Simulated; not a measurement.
## Charge state +1 of H_O in SnO2 (P4_2/mnm)

Aim: the structure, spin and electronic states of H_O in SnO2 (P4_2/mnm) with charge +1. The model is a cell of 72 host atoms with 1 O taken out and 1 H put in.

Program: an electronic-structure code. Level of theory: plane-wave PAW DFT, PBEsol and r2SCAN; relaxation and single points of a defect supercell at fixed charge in a uniform background. Results are calculated unless marked as measured.

Most raw output is cut from this account.

### Step 1. The starting structure

The cell holds 72 atoms: 24 Sn, 47 O and 1 H. Cell: a = 9.537 Å, b = 9.538 Å, c = 9.634 Å, α = 90.0°, β = 90.0°, γ = 90.0°. It derives from SnO2 (space group P4_2/mnm). Nearest the centre at fractional (0.403, 0.597, 0.500): H28 at 0.00 Å, Sn25 at 2.07 Å, Sn68 at 2.07 Å, Sn62 at 2.07 Å, O47 at 2.61 Å, O69 at 2.92 Å, O63 at 2.92 Å, O33 at 2.92 Å. The cell carries charge +1.

Coordinates:

The host's dielectric constants go in as inputs: (4.60, 4.60, 4.91) for the electrons alone, (13.48, 13.48, 10.41) with the ions, from a response run on this crystal (DFPT, PBEsol) at that run's own cell.

The cell's shortest repeat is 9.5 Å.

### Step 2. Geometry, PBEsol

Each atom starts 0.05 Å or so off its site in a random direction: a symmetric start keeps its symmetry, and would miss off-centre moves and Jahn–Teller distortions. Forces are taken at one point at (¼, ¼, ¼). The cell holds 1 electron fewer than the neutral one, with a uniform background that keeps it neutral on the whole.

The input, qp1.relax/input.yaml:

```yaml
crystal:
  lattice:
    - [4.76829321, 0.0, 0.0]
    - [0.0, 4.76893569, 0.0]
    - [0.0, 0.0, 3.21137958]
  atoms:
    - { symbol: Sn, position: [0.5, 0.5, 0.5] }
    - { symbol: Sn, position: [0.0, 0.0, 0.0] }
    - { symbol: O, position: [0.3062512, 0.30634092, 0.0] }
    - { symbol: O, position: [0.8062512, 0.19365908, 0.5] }
    - { symbol: O, position: [0.1937488, 0.80634092, 0.5] }
    - { symbol: O, position: [0.6937488, 0.69365908, 0.0] }
  supercell: [2, 2, 3]
  defects: [{ substitution: { at: 27, symbol: H } }]
total_charge: 1
basis:
  ecutwfc: 420
  xc_grid: 2
hamiltonian:
  xc: pbesol
  pseudopotentials: { kind: paw, paw: { folder: soft_1 }, xc_functional: pbe }
kpoints:
  mp_grid: { grid: [1, 1, 1], shift: [0.25, 0.25, 0.25] }
scf:
  occupations: { method: fixed }
  max_iter: 60
output:
  forces: true
  charged_corrections: { epsilon: [4.6, 4.6, 4.91], static_epsilon: [13.48, 13.48, 10.41] }
relax:
  f_tol: 0.02
  max_steps: 80
  random_displacement: { amplitude: 0.05, seed: 1099 }
checkpoint:
  write: "../qp1.relax.run"
  compress: false
  write_wavefunctions: true
  write_every: 100000
```

The run is started by

```sh
$ dft run input.yaml --threads 4 --pin off --max-ram 15073MiB --backend cpu --events-out ev --progress --plain --runs-dir out
```

The job ended after 1.8 min (4 threads of Arm Neoverse V1, shared host; peak memory 2.1 GiB; 6.7 min of CPU time).

Step by step:

| step | energy less that of the first step (eV) | largest force component (eV/Å) |
| --- | --- | --- |
| 1 | 0.0000 | 1.8535 |
| 2 | -1.5554 | 1.0879 |
| 3 | -1.7715 | 0.3617 |
| 4 | -1.8316 | 0.1627 |
| 5 | -1.8430 | 0.0228 |
| 6 | -1.8434 | 0.0036 |

The atoms that moved most (Å, from the sites as typed, ahead of the random displacement, the mean shift of all atoms taken out):

| atom | dx | dy | dz | length |
| --- | --- | --- | --- | --- |
| Sn25 | -0.068 | 0.068 | 0.000 | 0.097 |
| O33 | 0.051 | -0.038 | -0.027 | 0.069 |
| Sn68 | 0.039 | -0.038 | 0.042 | 0.068 |
| O30 | 0.037 | -0.050 | 0.027 | 0.068 |
| Sn62 | 0.037 | -0.038 | -0.041 | 0.067 |
| O27 | 0.048 | -0.035 | 0.026 | 0.065 |
| O36 | 0.034 | -0.047 | -0.026 | 0.064 |
| O18 | -0.011 | 0.038 | -0.019 | 0.044 |

The largest force component ends at 0.0036 eV/Å, within the tolerance of 0.02 eV/Å. The energy fell by 1.84 eV, counted from the randomly displaced start.

Neighbours of H28 at the end:

| atom | distance (Å) |
| --- | --- |
| Sn62 | 2.119 |
| Sn68 | 2.121 |
| Sn25 | 2.187 |
| O47 | 2.550 |
| O63 | 2.874 |
| O18 | 2.874 |
| O12 | 2.876 |
| O69 | 2.876 |
| O30 | 2.879 |
| O33 | 2.879 |
| O27 | 2.882 |
| O36 | 2.883 |

### Step 3. Levels and charges at this geometry

Defect states can disperse in a cell of this size, so the energy is taken again at a 2×2×2 shifted mesh, on the relaxed structure. This run also reports how far each state near the gap is spread.

The sampling is now a 2×2×2 shifted mesh.

The input, qp1.point/input.yaml:

```yaml
crystal:
  checkpoint: "../qp1.relax.run"
  host: checkpoint
total_charge: 1
basis:
  ecutwfc: 420
  xc_grid: 2
hamiltonian:
  xc: pbesol
  pseudopotentials: { kind: paw, paw: { folder: soft_1 }, xc_functional: pbe }
kpoints:
  mp_grid: { grid: [2, 2, 2], shift: [0.5, 0.5, 0.5] }
scf:
  occupations: { method: fermi_dirac, width: 0.01 }
  max_iter: 60
output:
  forces: true
  eigenvalues: true
  charged_corrections:
    epsilon: [4.6, 4.6, 4.91]
    static_epsilon: [13.48, 13.48, 10.41]
    defect_position: [0.403126, 0.59683, 0.5]
  eigenstates: { localisation: true }
  populations: true
  band_densities: [{ bands: [v1, v1] }, { bands: [c1, c1] }]
  write_density: true
  write_potential: true
  volumetric_format: npy
checkpoint:
  read: "../qp1.relax.run"
  write: "../qp1.point.run"
  compress: false
  write_wavefunctions: false
  write_every: 100000
```

Wall time 2.1 min (4 threads); peak memory 5.6 GiB.

Under PBEsol at a 2×2×2 shifted mesh the largest force component on this structure is 0.02 eV/Å.

States next to the filling edge at the first k-point, on the run's own zero (eigenstates.tsv). The participation number counts the atoms that a state is spread over, of 72; bands count from 0.

| spin | band | energy (eV) | occupation | participation | largest share on | share |
| --- | --- | --- | --- | --- | --- | --- |
| both | 303 | 8.449 | 2.00 | 33.1 | O64 | 0.06 |
| both | 304 | 8.476 | 2.00 | 31.4 | O11 | 0.06 |
| both | 305 | 8.532 | 2.00 | 27.6 | O60 | 0.09 |
| both | 306 | 8.539 | 2.00 | 27.7 | O39 | 0.08 |
| both | 307 | 8.567 | 2.00 | 38.3 | O17 | 0.05 |
| both | 308 | 8.870 | 2.00 | 45.0 | O16 | 0.03 |
| both | 309 | 11.205 | 0.00 | 69.6 | H28 | 0.02 |
| both | 310 | 11.970 | 0.00 | 24.1 | Sn25 | 0.13 |
| both | 311 | 12.211 | 0.00 | 20.6 | Sn68 | 0.11 |
| both | 312 | 12.808 | 0.00 | 63.0 | Sn62 | 0.03 |
| both | 313 | 13.001 | 0.00 | 64.6 | Sn2 | 0.03 |

Under PBEsol at the first k-point of a 2×2×2 shifted mesh, the highest filled state is spread over 45 of 72 atoms, and the lowest empty one, 2.33 eV above it, is spread over 70 of 72 atoms.

Valence electrons by atom (Löwdin), nearest atoms first, with the excess over far atoms of the same element, which can also hold differences between inequivalent host sites (the log counts sites from 0):

| atom | distance from the centre (Å) | electrons | excess |
| --- | --- | --- | --- |
| H28 | 0.03 | 1.226 | - |
| Sn68 | 2.13 | 12.342 | 0.069 |
| Sn62 | 2.14 | 12.342 | 0.069 |
| Sn25 | 2.16 | 12.335 | 0.062 |
| O47 | 2.58 | 6.777 | -0.012 |
| O33 | 2.86 | 6.782 | -0.007 |
| O36 | 2.86 | 6.782 | -0.007 |
| O30 | 2.86 | 6.782 | -0.007 |

Smooth density of the highest filled band in the ab plane at fractional z = 0.500, through the centre, with atoms of Sn and O and H within 0.45 Å of it.

Values in units of 1e-2 Å⁻³, 13 rows by 16 columns, each cell a mean:
```
0.1 1.1 1.2 0.1 0.0 0.1 0.1 0.0 0.2 2.1 3.3 0.3 0.0 0.0 0.1 0.0
0.6 2.1 0.4 0.1 0.0 0.0 0.0 0.1 1.3 5.0 1.3 0.2 0.0 0.0 0.0 0.0
0.1 0.2 0.0 0.0 0.0 0.0 0.0 0.0 0.2 0.4 0.1 0.0 0.0 0.0 0.0 0.0
0.0 0.0 0.0 0.0 0.0 0.0 0.0 0.0 0.0 0.0 0.0 0.0 0.0 0.0 0.2 0.2
0.2 0.0 0.0 0.0 0.0 0.0 0.1 0.1 0.0 0.0 0.0 0.0 0.0 0.2 2.6 2.5
0.1 0.0 0.0 0.0 0.0 0.0 0.2 0.1 0.0 0.0 0.0 0.0 0.1 1.5 4.4 0.9
0.0 0.7 0.8 0.1 0.0 0.0 0.0 0.0 0.0 0.3 0.4 0.1 0.0 0.2 0.4 0.0
0.9 4.8 3.2 0.2 0.0 0.0 0.0 0.0 0.5 2.1 1.2 0.1 0.0 0.0 0.0 0.1
0.9 2.7 0.1 0.0 0.0 0.0 0.0 0.0 0.3 0.8 0.0 0.0 0.0 0.0 0.0 0.1
0.1 0.1 0.0 0.0 0.0 0.0 0.0 0.0 0.0 0.0 0.0 0.0 0.0 0.0 0.0 0.0
0.1 0.0 0.0 0.0 0.0 0.0 0.7 0.7 0.1 0.0 0.0 0.0 0.0 0.0 0.7 0.7
0.2 0.0 0.0 0.0 0.1 1.2 4.6 2.5 0.2 0.0 0.0 0.0 0.1 1.1 4.3 2.3
0.0 0.0 0.1 0.0 0.1 1.0 2.0 0.1 0.0 0.1 0.2 0.1 0.1 0.8 1.8 0.1
```
Columns run along a (9.5 Å), rows up along b (9.5 Å). Atoms in or near the plane, at fractional coordinates: Sn at (0.25, 0.25), O at (0.40, 0.10), O at (0.10, 0.40), Sn at (0.24, 0.76), H at (0.41, 0.59), O at (0.09, 0.91), Sn at (0.75, 0.25), O at (0.90, 0.10), O at (0.59, 0.41), Sn at (0.75, 0.75), O at (0.90, 0.60), O at (0.60, 0.90).

Smooth density of the lowest empty band in the ab plane at fractional z = 0.500, through the centre, with atoms of Sn and O and H within 0.45 Å of it.

Ten even steps from '_' (-0.30 × 1e-2 Å⁻³) to '@' (4.33 × 1e-2 Å⁻³), each cell a mean:
```
__......______________________......__________________
__--**==..__________________..++##--..________________
__--++--..__......__________..==++--..__......________
__......__..........__________..................______
________..............____________................____
______......____..::..____________....______......____
______......____..::....__________......____....______
______........::::::::....________..............______
________........::::====::..________........__..--::..
______________....--##@@==..__________________::##++..
________________....--==::..__________________..==--..
__________________..........__________________________
__......________________________....__________________
__--##==..____________________::++--__________________
__--**==..__......__________..==##--____......________
__..................__________......__..........______
________..............______________..............____
______......____......____________....______......____
______......____......__________......______....______
______..............______________..............______
________............::::..________..........__..--::..
__________________..++##--____________________--##**..
__________________..::--..____________________..==--..
______________________________________________________
```
Columns run along a (9.5 Å), rows up along b (9.5 Å). Atoms in or near the plane, at fractional coordinates: Sn at (0.25, 0.25), O at (0.40, 0.10), O at (0.10, 0.40), Sn at (0.24, 0.76), H at (0.41, 0.59), O at (0.09, 0.91), Sn at (0.75, 0.25), O at (0.90, 0.10), O at (0.59, 0.41), Sn at (0.75, 0.75), O at (0.90, 0.60), O at (0.60, 0.90).

Electrostatic potential energy in the ab plane at fractional z = 0.500, through the centre, with atoms of Sn and O and H within 0.45 Å of it. With pseudopotentials it is smooth inside the atoms' cores, unlike the true potential.

Values in eV, 13 rows by 16 columns, each cell a mean:
```
  4 -17  -2  14  14  14  13  12   5 -16  -3  15  15  15  13  12
  4 -22 -11   1   0   9  13  14   6 -22 -13   5   2   9  13  14
 15  10  -6  -6  -4  -8  11  15  15  11  -1 -10  -4 -10  10  15
 15  12  -6  -5  -2  -9  10  14  15  13  -3  -6   3 -12  10  15
 14  13   9   0  -2   7   0  10  14  13  10  -1  -4  -1 -17  -1
 12  13  14  14  13  11  -8   6  11  13  14  14  14   3 -23  -8
 10   4  12  15  15  14  12  11   9   2  11  15  16  15  12  10
  0 -27 -14  12  12  13  13  13  -1 -28 -14  12  12  13  13  13
 12  -5  -3  -8 -10   2  12  15  12  -4  -1  -8 -10   1  12  15
 16  13  -6   0   9 -13  10  15  16  12  -6  -1  10 -14  10  15
 15  13   2 -12 -10  -5   2  12  15  13   3 -12 -10  -5   2  12
 13  13  12   9   9  -4 -27 -10  13  13  12  10   9  -4 -28 -11
 11  12  14  15  15  11  -5   4  11  12  15  15  15  11  -5   4
```
Columns run along a (9.5 Å; values clipped at the 3rd and 97th percentile), rows up along b (9.5 Å). Atoms in or near the plane, at fractional coordinates: Sn at (0.25, 0.25), O at (0.40, 0.10), O at (0.10, 0.40), Sn at (0.24, 0.76), H at (0.41, 0.59), O at (0.09, 0.91), Sn at (0.75, 0.25), O at (0.90, 0.10), O at (0.59, 0.41), Sn at (0.75, 0.75), O at (0.90, 0.60), O at (0.60, 0.90).

### Step 4. Levels and charges at this geometry, r2SCAN

r2SCAN on the same structure is run to see how far the result rests on the functional, though not on the errors that semilocal functionals share; the sampling changes too, to one point at (¼, ¼, ¼), so differences hold both changes. This run also reports how far each state near the gap is spread.

The sampling is now one point at (¼, ¼, ¼).

The input, qp1.r2scan/input.yaml:

```yaml
crystal:
  checkpoint: "../qp1.relax.run"
  host: checkpoint
total_charge: 1
basis:
  ecutwfc: 500
  xc_grid: 2
hamiltonian:
  xc: r2scan
  pseudopotentials: { kind: paw, paw: { folder: soft_1 } }
kpoints:
  mp_grid: { grid: [1, 1, 1], shift: [0.25, 0.25, 0.25] }
scf:
  occupations: { method: fermi_dirac, width: 0.01 }
  max_iter: 60
output:
  forces: true
  eigenvalues: true
  charged_corrections:
    epsilon: [4.6, 4.6, 4.91]
    static_epsilon: [13.48, 13.48, 10.41]
    defect_position: [0.403126, 0.59683, 0.5]
  eigenstates: { localisation: true }
  populations: true
  band_densities: [{ bands: [v1, v1] }, { bands: [c1, c1] }]
  write_density: true
  write_potential: true
  volumetric_format: npy
checkpoint:
  write: "../qp1.r2scan.run"
  compress: false
  write_wavefunctions: false
  write_every: 100000
```

Elapsed: 57 s, on 4 threads; peak memory 2.5 GiB; 3.6 min of CPU time.

Under r2SCAN at one point at (¼, ¼, ¼) the largest force component on this structure is 0.06 eV/Å.

Under r2SCAN at one point at (¼, ¼, ¼), the highest filled state is spread over 45 of 72 atoms, and the lowest empty one, 3.04 eV above it, is spread over 69 of 72 atoms.

Smooth density of the highest filled band in the ab plane at fractional z = 0.500, through the centre, with atoms of Sn and O and H within 0.45 Å of it.

Values in Å⁻³, 13 rows by 16 columns, each cell a mean:
```
0.001 0.009 0.011 0.001 0.000 0.001 0.001 0.000 0.002 0.022 0.034 0.003 0.000 0.000 0.001 0.000
0.005 0.019 0.004 0.001 0.000 0.000 0.000 0.001 0.014 0.052 0.013 0.002 0.000 0.000 0.000 0.000
0.001 0.002 0.000 0.000 0.000 0.000 0.000 0.000 0.002 0.005 0.001 0.000 0.000 0.000 0.000 0.000
0.000 0.000 0.000 0.000 0.000 0.000 0.000 0.000 0.000 0.000 0.000 0.000 0.000 0.000 0.002 0.002
0.002 0.000 0.000 0.000 0.000 0.001 0.002 0.001 0.000 0.000 0.000 0.000 0.000 0.003 0.027 0.027
0.001 0.000 0.000 0.000 0.000 0.001 0.003 0.002 0.000 0.000 0.000 0.000 0.001 0.016 0.047 0.009
0.000 0.007 0.009 0.001 0.000 0.000 0.000 0.000 0.000 0.004 0.004 0.000 0.000 0.002 0.004 0.000
0.010 0.050 0.033 0.003 0.000 0.000 0.000 0.000 0.005 0.021 0.012 0.001 0.000 0.000 0.000 0.001
0.010 0.028 0.002 0.000 0.000 0.000 0.000 0.000 0.003 0.008 0.000 0.000 0.000 0.000 0.000 0.001
0.001 0.001 0.000 0.000 0.000 0.000 0.000 0.000 0.000 0.000 0.000 0.000 0.000 0.000 0.000 0.000
0.001 0.000 0.000 0.000 0.000 0.000 0.008 0.008 0.001 0.000 0.000 0.000 0.000 0.000 0.009 0.009
0.002 0.000 0.000 0.000 0.001 0.012 0.050 0.026 0.002 0.000 0.000 0.000 0.001 0.013 0.051 0.027
0.000 0.000 0.001 0.000 0.001 0.011 0.022 0.001 0.000 0.001 0.002 0.001 0.001 0.010 0.021 0.001
```
Columns run along a (9.5 Å), rows up along b (9.5 Å). Atoms in or near the plane, at fractional coordinates: Sn at (0.25, 0.25), O at (0.40, 0.10), O at (0.10, 0.40), Sn at (0.24, 0.76), H at (0.41, 0.59), O at (0.09, 0.91), Sn at (0.75, 0.25), O at (0.90, 0.10), O at (0.59, 0.41), Sn at (0.75, 0.75), O at (0.90, 0.60), O at (0.60, 0.90).

### Step 5. Outcome

| Item | Value |
| --- | --- |
| charge | +1 |
| total moment | none, the run has no spin polarisation |
| energy gained in the first finished relaxation of this state as set up | 1.84 eV, from the randomly displaced start |
| largest displacement from the ideal sites (PBEsol) | 0.10 Å |
| neighbours of H28 (PBEsol) | Sn 2.12, Sn 2.12, Sn 2.19, O 2.55, O 2.87, O 2.87, O 2.88, O 2.88, O 2.88, O 2.88, O 2.88, O 2.88 Å |
| move of H28 off its site | 0.02 Å |
| highest filled state at the first k-point (PBEsol, 2×2×2 shifted mesh) | spread over 45 of 72 atoms |
| lowest empty state at the first k-point (PBEsol, 2×2×2 shifted mesh) | 2.33 eV above it, spread over 70 of 72 atoms |
| highest filled state at the first k-point (r2SCAN, one point at (¼, ¼, ¼)) | spread over 45 of 72 atoms |
| lowest empty state at the first k-point (r2SCAN, one point at (¼, ¼, ¼)) | 3.04 eV above it, spread over 69 of 72 atoms |

**Reading.** At charge +1 the cell relaxes by 1.84 eV from its start (a figure that depends in part on that start) in its first finished relaxation; after the last one (PBEsol) atoms stand up to 0.10 Å from the ideal sites; at the first k-point (PBEsol, 2×2×2 shifted mesh) the highest filled state is spread over 45 of 72 atoms and the lowest empty one lies 2.33 eV above it. The energy fell by 1.843 eV from the randomly displaced start; against the sites as typed, Sn25 ends farthest off, by 0.10 Å, once the mean shift is taken out. Keep in mind (PBEsol results): PBEsol makes the gap too small and tends to spread out bound carriers; spin–orbit coupling, which can matter with heavy atoms, is left out.

[Logs are printed without paths, hosts, clocks, repeated set-up lines and the standing remarks that a program may print on its own settings, such as how far it seeks lower states.]

[Hosts, paths, dates, database ids (printed as entryN), source tags and the programs' standing remarks are cut or masked in the printed files.]

[A defect's name tells the site on which it was built; relaxed atoms can leave that site.]

[For some hosts the program warned that the k-mesh of the response run may be too coarse for force constants and the static dielectric constant; such warnings are not shown here.]
